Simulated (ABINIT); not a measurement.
# PbSe (Clausthalite): G0W0 with and without spin-orbit coupling

Wanted: the effect of spin-orbit coupling on the quasiparticle gap of PbSe (Clausthalite).

Main program and level: ABINIT 10.8.3; PBE and many-body steps on it, plane waves.

## 1. The starting structure

The structure is cubic, space group Fm-3m (No. 225). The conventional cell has a = 6.121 Å, b = 6.121 Å, c = 6.121 Å, α = 90.00°, β = 90.00°, γ = 90.00°. Nearest to Pb lie 6 Se at 3.06 Å. Nearest to Se lie 6 Pb at 3.06 Å. Farther neighbours and most contacts between anions are not listed.

Coordinates:

```cif
data_structure
_symmetry_space_group_name_H-M 'Fm-3m'
_symmetry_Int_Tables_number 225
_cell_length_a 6.1213
_cell_length_b 6.1213
_cell_length_c 6.1213
_cell_angle_alpha 90.000
_cell_angle_beta 90.000
_cell_angle_gamma 90.000
_cell_volume 229.37
loop_
_atom_site_label
_atom_site_type_symbol
_atom_site_symmetry_multiplicity
_atom_site_Wyckoff_symbol
_atom_site_fract_x
_atom_site_fract_y
_atom_site_fract_z
_atom_site_occupancy
Pb1 Pb 4 a 0.00000 0.00000 0.00000 1
Se1 Se 4 b 0.50000 0.00000 0.00000 1
```

The cell and positions come from the Crystallography Open Database and are kept as given unless a step says otherwise. Spin-orbit coupling is left out unless a step names it.

## 2. Empty states on the mesh, 4×4×4 mesh, 112 bands

This step: ABINIT 10.8.3; DFT, PBE, plane waves, norm-conserving pseudopotentials.

The sums over transitions need many empty states on a uniform mesh; this step solves for them.

Input file run.abi:

```
acell 3*1.0 Angstrom
rprim 
  -0.000000000000 3.060650000000 3.060650000000
  3.060650000000 0.000000000000 3.060650000000
  3.060650000000 3.060650000000 -0.000000000000
ntypat 2
znucl 82 34
natom 2
typat 1 2
xred 
  0.000000000000 0.000000000000 0.000000000000
  0.500000000000 0.500000000000 0.500000000000
pp_dirpath "pseudos"
pseudos "Pb.upf, Se.upf"
ecut 48
ngkpt 4 4 4
nshiftk 1
shiftk 0 0 0
kptopt 1
chksymbreak 0
iscf -2
irdden 1
istwfk *1
nband 112
nbdbuf 10
tolwfr 1e-09
nstep 60
prtvol 0
indata_prefix "in"
outdata_prefix "out"
tmpdata_prefix "tmp"
```

Command:

```console
> OMP_NUM_THREADS=1 mpirun -n 8 abinit run.abi > log
```

Numbers of over 12 decimals in the logs are rounded to 6 here.

Log:

```text
.Version 10.8.3 of ABINIT. v10.8.2 released Aug 2026.

 Symmetries : space group Fm -3 m (#225); Bravais cF (face-center cubic)
[... echo of the input left out ...]
== DATASET  1 ==================================================================
-   mpi_nproc: 8, omp_nthreads: 1 (-1 if OMP is not activated)

--- !DatasetInfo
iteration_state: {dtset: 1, }
dimensions: {natom: 2, nkpt: 8, mband: 112, nsppol: 1, nspinor: 1, nspden: 1, mpw: 6183, }
cutoff_energies: {ecut:  48.0, pawecutdg:  -1.0, }
[...]
2.60995    2.60995    2.65905    2.65905    2.65905    2.67938    2.67938    2.67938
   2.71110    2.71110    2.71110    2.78315    2.78316    2.78322    2.82464    2.83368
 prteigrs : prtvol=0 or 1, do not print more k-points.

== END DATASET(S) ==============================================================
================================================================================

 -outvars: echo values of variables after computation  --------
            nband         112
             nkpt           8
          spgroup         225
 [... the other variables as echoed above ...]

 Calculation completed.
```

Elapsed: 13 s, on 8 MPI ranks of AMD EPYC 9R45, shared host; peak memory 0.78 GiB.

Numbers from this step:

| Item | Value |
| --- | --- |
| gap | 0.2961 eV |
| k of the valence top | 0.5, 0, 0 |
| k of the conduction bottom | 0.5, 0, 0 |
| least direct gap | 0.2961 eV |
| k points computed | 8 |
| lowest point of the top converged band, above the valence top | 62.6286 eV |

On this mesh the gap is 0.296 eV.

The density comes from a self-consistent run that is not shown.

## 3. Screening, 4×4×4 mesh, 102 bands, screening to 119.7 eV

The RPA dielectric matrix is built and inverted for each q.

This step: RPA screening on PBE, plane waves, norm-conserving pseudopotentials.

Edit run.abi of step 2 so:

```diff
@@ -20,10 +20,11 @@
 chksymbreak 0
-iscf -2
-irdden 1
 istwfk *1
-nband 112
-nbdbuf 10
-tolwfr 1e-09
-nstep 60
-prtvol 0
+occopt 1
+irdwfk 1
+optdriver 3
+nband 102
+ecuteps 4.4
+inclvkb 0
+awtr 1
+symchi 1
 indata_prefix "in"
```

Log:

```text
.Version 10.8.3 of ABINIT. v10.8.2 released Aug 2026.

 Symmetries : space group Fm -3 m (#225); Bravais cF (face-center cubic)
[... echo of the input left out ...]
== DATASET  1 ==================================================================
-   mpi_nproc: 8, omp_nthreads: 1 (-1 if OMP is not activated)

--- !DatasetInfo
iteration_state: {dtset: 1, }
dimensions: {natom: 2, nkpt: 8, mband: 102, nsppol: 1, nspinor: 1, nspden: 1, mpw: 6183, }
cutoff_energies: {ecut:  48.0, pawecutdg:  -1.0, }
electrons: {nelect:   4.60000000E+01, charge:   0.00000000E+00, occopt:   1.00000000E+00, tsmear:   1.00000000E-02, }

 SCREENING: Calculation of the susceptibility and dielectric matrices

 Based on a program developped by R.W. Godby, V. Olevano, G. Onida, and L. Reining.
 Incorporated in ABINIT by V. Olevano, G.-M. Rignanese, and M. Torrent.
.Using double precision arithmetic ; gwpc =  8

[... cell and pseudopotentials left out ...]
--------------------------------------------------------------------------------

 ==== K-mesh for the wavefunctions ====
 Number of points in the irreducible wedge :     8
[... list of points left out ...]
 Together with 48 symmetry operations and time-reversal symmetry
 yields    64 points in the full Brillouin Zone.

 ==== Q-mesh for the screening function ====
 Number of points in the irreducible wedge :     8
[... list of points left out ...]
 Together with 48 symmetry operations and time-reversal symmetry
 yields    64 points in the full Brillouin Zone.

 setmesh: FFT mesh size selected  =    36x   36x   36
          total number of points  =        46656

 vcoul_init : cutoff-mode = AUXILIARY_FUNCTION
 q-points for optical limit:   1
     1)      0.000010    0.000020    0.000030

- screening: taking advantage of time-reversal symmetry
- Maximum band index for partially occupied states nbvw = 23
- Remaining bands to be divided among processors   nbcw = 79
- Number of bands treated by each node ~9

 Number of electrons calculated from density =   46.0000; Expected =   46.0000
 average of density, n =  0.118875
 r_s =    1.2617
 omega_plasma =   33.2584 [eV]

 calculating chi0 at frequencies [eV] :
  1    0.000000E+00    0.000000E+00
  2    0.000000E+00    3.325835E+01

--------------------------------------------------------------------------------
  q-point number  1        q = ( 0.000000, 0.000000, 0.000000) [r.l.u.]
--------------------------------------------------------------------------------
[... chi0 elements left out ...]
 For q-point:  0.000010 0.000020 0.000030
  dielectric constant = 114.2450
  dielectric constant without local fields = 124.6499

  Average fulfillment of the sum rule on Im[epsilon] for q-point    1 :     46.55  [%]
[... wings left out ...]
  q-point number  2        q = ( 0.250000, 0.000000, 0.000000) [r.l.u.]
--------------------------------------------------------------------------------
[... chi0 elements left out ...]
  Average fulfillment of the sum rule on Im[epsilon] for q-point    2 :     56.80  [%]

 [... 6 further q-points ...]
```

Run time: 13 s. Hardware: 8 MPI ranks; peak memory 2.5 GiB; 1.8 min of CPU time.

This step gave:

```
ε∞ with local fields, on this mesh, along the program's q direction : 114.2
the same without local fields                                       : 124.6
plasma frequency                                                    : 33.26 eV
plane waves in the screening matrix                                 : 169
```

Local fields lower ε∞ by 8 %. The value itself is an artefact of the mesh, where one narrow direct gap carries too much weight.

## 4. Scalar-relativistic

The self-energy is evaluated for the states that the input lists, and the levels follow from it, in one-shot runs by the linearised quasiparticle equation.

This step: G0W0 on PBE, plane waves, norm-conserving pseudopotentials.

Edit run.abi of step 3 so:

```diff
@@ -23,8 +23,17 @@
 irdwfk 1
-optdriver 3
+optdriver 4
 nband 102
+gwcalctyp 0
+ecutsigx 48
+symsigma 1
+nkptgw 2
+kptgw 
+  0.5000000000 0.0000000000 0.0000000000
+  0.0000000000 0.0000000000 0.0000000000
+bdgw 
+  21 26
+  21 26
 ecuteps 4.4
-inclvkb 0
-awtr 1
-symchi 1
+irdscr 1
+ppmodel 1
 indata_prefix "in"
```

Log:

```text
.Version 10.8.3 of ABINIT. v10.8.2 released Aug 2026.

 Symmetries : space group Fm -3 m (#225); Bravais cF (face-center cubic)
[... echo of the input left out ...]
== DATASET  1 ==================================================================
-   mpi_nproc: 8, omp_nthreads: 1 (-1 if OMP is not activated)

--- !DatasetInfo
iteration_state: {dtset: 1, }
dimensions: {natom: 2, nkpt: 8, mband: 102, nsppol: 1, nspinor: 1, nspden: 1, mpw: 6183, }
cutoff_energies: {ecut:  48.0, pawecutdg:  -1.0, }
electrons: {nelect:   4.60000000E+01, charge:   0.00000000E+00, occopt:   1.00000000E+00, tsmear:   1.00000000E-02, }

 SIGMA: Calculation of the GW corrections

 Based on a program developped by R.W. Godby, V. Olevano, G. Onida, and L. Reining.
 Incorporated in ABINIT by V. Olevano, G.-M. Rignanese, and M. Torrent.
.Using double precision arithmetic ; gwpc =  8

[... cell and pseudopotentials left out ...]
--------------------------------------------------------------------------------

 ==== K-mesh for the wavefunctions ====
 Number of points in the irreducible wedge :     8
[... list of points left out ...]
 Together with 48 symmetry operations and time-reversal symmetry
 yields    64 points in the full Brillouin Zone.

 ==== Q-mesh for screening function ====
 Number of points in the irreducible wedge :     8
[... list of points left out ...]
 Together with 48 symmetry operations and time-reversal symmetry
 yields    64 points in the full Brillouin Zone.

 vcoul_init : cutoff-mode = AUXILIARY_FUNCTION
 q-points for optical limit:   1
     1)      0.000010    0.000020    0.000030
 setmesh: FFT mesh size selected  =    54x   54x   54
          total number of points  =       157464

 Number of electrons calculated from density =   46.0000; Expected =   46.0000
 average of density, n =  0.118875
 r_s =    1.2617
 omega_plasma =   33.2584 [eV]

 === KS Band Gaps ===
  >>>> For spin  1
   Minimum direct gap =   0.2959 [eV], located at k-point      :   0.5000  0.0000  0.0000
   Fundamental gap    =   0.2959 [eV], Top of valence bands at :   0.5000  0.0000  0.0000
                                       Bottom of conduction at :   0.5000  0.0000  0.0000
 SIGMA fundamental parameters:
 PLASMON POLE MODEL  1
 number of plane-waves for SigmaX                 6183
 number of plane-waves for SigmaC and W            169
 number of plane-waves for wavefunctions          6183
 number of bands                                   102
 number of independent spin polarizations            1
 number of spinorial components                      1
 number of k-points in IBZ                           8
 number of q-points in IBZ                           8
 number of symmetry operations                      48
 number of k-points in BZ                           64
 number of q-points in BZ                           64
 number of frequencies for dSigma/dE                 9
 frequency step for dSigma/dE [eV]                0.25
 number of omega for Sigma on real axis              0
 max omega for Sigma on real axis  [eV]           0.00
 zcut for avoiding poles [eV]                     0.10

 EPSILON^-1 parameters (SCR file):
 dimension of the eps^-1 matrix on file            169
 dimension of the eps^-1 matrix used               169
 number of plane-waves for wavefunctions          6183
 number of bands                                   102
 number of q-points in IBZ                           8
 number of frequencies                               2
 number of real frequencies                          1
 number of imag frequencies                          1

 matrix elements of self-energy operator (all in [eV])

 Perturbative Calculation

--- !SelfEnergy_ee
iteration_state: {dtset: 1, }
kpoint     : [   0.500,    0.000,    0.000, ]
spin       : 1
KS_gap     :    0.296
QP_gap     :    0.276
Delta_QP_KS:   -0.020
data: !SigmaeeData |
     Band     E0 <VxcDFT>   SigX SigC(E0)      Z dSigC/dE  Sig(E)    E-E0       E
       21   5.727 -13.877 -16.260   2.023   0.788  -0.269 -14.161  -0.284   5.443
       22   5.727 -13.877 -16.260   2.023   0.788  -0.269 -14.161  -0.284   5.443
       23   7.196 -14.437 -15.504   0.991   0.800  -0.250 -14.498  -0.061   7.135
       24   7.492 -10.428  -7.248  -3.279   0.815  -0.228 -10.509  -0.081   7.411
       25   8.899 -10.877  -7.330  -3.475   0.813  -0.230 -10.818   0.059   8.958
       26   8.899 -10.877  -7.330  -3.475   0.813  -0.230 -10.818   0.059   8.958

--- !SelfEnergy_ee
iteration_state: {dtset: 1, }
kpoint     : [   0.000,    0.000,    0.000, ]
spin       : 1
KS_gap     :    6.592
QP_gap     :    7.177
Delta_QP_KS:    0.585
data: !SigmaeeData |
     Band     E0 <VxcDFT>   SigX SigC(E0)      Z dSigC/dE  Sig(E)    E-E0       E
[...]
24  11.911 -12.072  -7.231  -4.489   0.795  -0.257 -11.792   0.280  12.191
       25  11.911 -12.072  -7.231  -4.489   0.795  -0.257 -11.792   0.280  12.191
       26  11.911 -12.072  -7.231  -4.489   0.795  -0.257 -11.792   0.280  12.191

== END DATASET(S) ==============================================================
================================================================================

 -outvars: echo values of variables after computation  --------
           etotal      0.0000000000E+00
            nband         102
             nkpt           8
          spgroup         225
 [... the other variables as echoed above ...]

 Calculation completed.
```

Elapsed: 4.8 s, on 8 MPI ranks; peak memory 1.9 GiB.

This step gave:

```
G0W0 gap on the points computed              : 0.2760 eV
starting gap on the mesh                     : 0.2961 eV
k of the valence top                         : 0.5, 0, 0
k of the conduction bottom                   : 0.5, 0, 0
Z at the valence top                         : 0.8
Z at the conduction bottom                   : 0.815
least direct G0W0 gap on the computed points : 0.2760 eV
```

The gap on the mesh goes from 0.30 eV to 0.28 eV, a correction of −0.02 eV.

## 5. Empty states on the mesh, 4×4×4 mesh, 224 bands

This step: DFT, PBE with spin-orbit coupling, plane waves, norm-conserving pseudopotentials.

Edit run.abi of step 4 so:

```diff
@@ -15,2 +15,3 @@
 ecut 48
+nspinor 2
 ngkpt 4 4 4
@@ -20,20 +21,10 @@
 chksymbreak 0
+iscf -2
+irdden 1
 istwfk *1
-occopt 1
-irdwfk 1
-optdriver 4
-nband 102
-gwcalctyp 0
-ecutsigx 48
-symsigma 1
-nkptgw 2
-kptgw 
-  0.5000000000 0.0000000000 0.0000000000
-  0.0000000000 0.0000000000 0.0000000000
-bdgw 
-  21 26
-  21 26
-ecuteps 4.4
-irdscr 1
-ppmodel 1
+nband 224
+nbdbuf 20
+tolwfr 1e-09
+nstep 60
+prtvol 0
 indata_prefix "in"
```

Log:

```text
.Version 10.8.3 of ABINIT. v10.8.2 released Aug 2026.

 Symmetries : space group Fm -3 m (#225); Bravais cF (face-center cubic)
[... echo of the input left out ...]
== DATASET  1 ==================================================================
-   mpi_nproc: 8, omp_nthreads: 1 (-1 if OMP is not activated)

--- !DatasetInfo
iteration_state: {dtset: 1, }
dimensions: {natom: 2, nkpt: 8, mband: 224, nsppol: 1, nspinor: 2, nspden: 1, mpw: 6183, }
cutoff_energies: {ecut:  48.0, pawecutdg:  -1.0, }
[...]
2.71106    2.71106    2.71106    2.71106    2.71106    2.71106    2.78045    2.78046
   2.78359    2.78360    2.78360    2.78362    2.82454    2.82472    2.82817    2.83635
 prteigrs : prtvol=0 or 1, do not print more k-points.

== END DATASET(S) ==============================================================
================================================================================

 -outvars: echo values of variables after computation  --------
            nband         224
             nkpt           8
          spgroup         225
 [... the other variables as echoed above ...]

 Calculation completed.
```

Run time: 1.8 min. Hardware: 8 MPI ranks; peak memory 1 GiB.

Numbers from this step:

```yaml
gap: 0.1717 eV
k_of_the_valence_top: 0.5, 0, 0
k_of_the_conduction_bottom: 0.5, 0, 0
least_direct_gap: 0.1717 eV
k_points_computed: 8
lowest_point_of_the_top_converged_band_above_the_valence_top: 62.5489 eV
```

On this mesh the gap is 0.172 eV.

The density comes from a self-consistent run that is not shown, made with spin-orbit coupling and fully relativistic files.

## 6. Screening, 4×4×4 mesh, 204 bands, screening to 119.7 eV

This step: RPA screening on PBE with spin-orbit coupling, plane waves, norm-conserving pseudopotentials.

Edit run.abi of step 5 so:

```diff
@@ -21,10 +21,11 @@
 chksymbreak 0
-iscf -2
-irdden 1
 istwfk *1
-nband 224
-nbdbuf 20
-tolwfr 1e-09
-nstep 60
-prtvol 0
+occopt 1
+irdwfk 1
+optdriver 3
+nband 204
+ecuteps 4.4
+inclvkb 0
+awtr 1
+symchi 1
 indata_prefix "in"
```

Log:

```text
.Version 10.8.3 of ABINIT. v10.8.2 released Aug 2026.

 Symmetries : space group Fm -3 m (#225); Bravais cF (face-center cubic)
[... echo of the input left out ...]
== DATASET  1 ==================================================================
-   mpi_nproc: 8, omp_nthreads: 1 (-1 if OMP is not activated)

--- !DatasetInfo
iteration_state: {dtset: 1, }
dimensions: {natom: 2, nkpt: 8, mband: 204, nsppol: 1, nspinor: 2, nspden: 1, mpw: 6183, }
cutoff_energies: {ecut:  48.0, pawecutdg:  -1.0, }
electrons: {nelect:   4.60000000E+01, charge:   0.00000000E+00, occopt:   1.00000000E+00, tsmear:   1.00000000E-02, }

 SCREENING: Calculation of the susceptibility and dielectric matrices

 Based on a program developped by R.W. Godby, V. Olevano, G. Onida, and L. Reining.
 Incorporated in ABINIT by V. Olevano, G.-M. Rignanese, and M. Torrent.
.Using double precision arithmetic ; gwpc =  8

[... cell and pseudopotentials left out ...]
--------------------------------------------------------------------------------

 ==== K-mesh for the wavefunctions ====
 Number of points in the irreducible wedge :     8
[... list of points left out ...]
 Together with 48 symmetry operations and time-reversal symmetry
 yields    64 points in the full Brillouin Zone.

 ==== Q-mesh for the screening function ====
 Number of points in the irreducible wedge :     8
[... list of points left out ...]
 Together with 48 symmetry operations and time-reversal symmetry
 yields    64 points in the full Brillouin Zone.

 setmesh: FFT mesh size selected  =    36x   36x   36
          total number of points  =        46656

 vcoul_init : cutoff-mode = AUXILIARY_FUNCTION
 q-points for optical limit:   1
     1)      0.000010    0.000020    0.000030

- screening: taking advantage of time-reversal symmetry
- Maximum band index for partially occupied states nbvw = 46
- Remaining bands to be divided among processors   nbcw = 158
- Number of bands treated by each node ~19

 Number of electrons calculated from density =   46.0000; Expected =   46.0000
 average of density, n =  0.118875
 r_s =    1.2617
 omega_plasma =   33.2584 [eV]

 calculating chi0 at frequencies [eV] :
  1    0.000000E+00    0.000000E+00
  2    0.000000E+00    3.325835E+01

--------------------------------------------------------------------------------
  q-point number  1        q = ( 0.000000, 0.000000, 0.000000) [r.l.u.]
--------------------------------------------------------------------------------
[... chi0 elements left out ...]
 For q-point:  0.000010 0.000020 0.000030
  dielectric constant =   1.36678E+03
  dielectric constant without local fields =   1.44239E+03

  Average fulfillment of the sum rule on Im[epsilon] for q-point    1 :     46.83  [%]
[... wings left out ...]
  q-point number  2        q = ( 0.250000, 0.000000, 0.000000) [r.l.u.]
--------------------------------------------------------------------------------
[... chi0 elements left out ...]
  Average fulfillment of the sum rule on Im[epsilon] for q-point    2 :     58.63  [%]

 [... 6 further q-points ...]
```

Wall time 2.3 min (8 MPI ranks); peak memory 7.6 GiB; 19 min of CPU time.

This step gave:

- ε∞ with local fields, on this mesh, along the program's q direction: 1367
- the same without local fields: 1442
- plasma frequency: 33.26 eV
- plane waves in the screening matrix: 169

[end of part 1 of 2]

[Paths, hosts, dates, memory and timing lines, banners, echoed tables and standing remarks are left out of the program output.]

[Logs are printed without paths, hosts, clocks, repeated set-up lines and the standing remarks that a program may print on its own settings, such as how far it seeks lower states.]

[Runs of the session that timed out or met a known fault of the program may be left out.]

[Hosts, paths, dates, database ids (printed as entryN), source tags and the programs' standing remarks are cut or masked in the printed files.]

[G0W0 gaps are taken among the corrected bands and points alone; a level outside them can change the order at an edge.]

[Where the unnamed code stands beside ABINIT at settings called matched, ABINIT's density can come from a denser mesh and the files from another edition; pairs whose starting gaps differed by over 0.03 eV were left out, so agreement reads better than it is.]
